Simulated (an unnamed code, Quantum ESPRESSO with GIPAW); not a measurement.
# C_Q, η_Q and the second-order shift of 45Sc in ScHO2

A plane-wave PAW calculation (PBEsol, the unnamed code) gives this electric field gradient, in 10²¹ V/m² and Cartesian axes, at one Sc site of ScHO2 (atom 1; ScO6; site symmetry m):

```
     -1.3021        0.0000        0.0000
      0.0000        1.5702        0.2489
      0.0000        0.2489       -0.2681
```

45Sc has spin 7/2, Q = -0.22 barn and |γ|/2π = 10.3590 MHz/T. The cell is the Cmc2_1 form of a database entry, atoms relaxed, static and at 0 K. 

**Task.** Find C_Q, η_Q and ν_Q, and the shift and width of the central transition under fast MAS at 14.1 T and 20 T.

1. The tensor is symmetric and traceless. Its eigenvalues, ordered by size, are V_xx = -0.3012, V_yy = -1.3021 and V_zz = 1.6033.

2. η_Q = (V_xx − V_yy)/V_zz = 0.624.

3. C_Q = eQV_zz/h. One unit of 10²¹ V/m² with one barn gives 24.18 MHz, so C_Q = 24.18 × −0.22 × 1.6033 = -8.529 MHz. A spectrum shows its size, not its sign.

4. ν_Q = 3C_Q/[2I(2I−1)] = 0.609 MHz in size, and P_Q = |C_Q|√(1 + η²/3) = 9.066 MHz.

5. The resonances lie at ν0 = 146.06 and 207.18 MHz, so ν_Q/ν0 is 0.004 at most and second order holds. The centre of gravity moves by δ_Q = −(3/40)(P_Q/ν0)² F × 10⁶ ppm, with F = [I(I+1) − 3/4]/[I²(2I−1)²] = 0.03401: -9.83 ppm at 14.1 T and -4.88 ppm at 20 T.

6. Summing the second-order term over orientations gives a full width of 22.7 ppm (3.3 kHz) and 11.3 ppm (2.3 kHz). In ppm both fall as 1/B²: (14.1/20)² = 0.497. The spinning rate must pass the static width for this shape to show cleanly.

Measured cost: 1.8 s on 4 threads of Intel Xeon 6975P-C (Granite Rapids), shared host (unnamed code, SCF and fields at the nuclei, PBEsol, ScHO2, 8 atoms, k-mesh 6×6×5, cutoff 420 eV).

[Banner, clock, file and message-heading lines were taken out of the pw.x and gipaw.x logs.]

[Logs are printed without paths, hosts, clocks, repeated set-up lines and the standing remarks that a program may print on its own settings, such as how far it seeks lower states.]

[Hosts, paths, dates, database ids (printed as entryN), source tags and the programs' standing remarks are cut or masked in the printed files.]

[This study's Quantum ESPRESSO runs used a patched development version (8.0dev).]
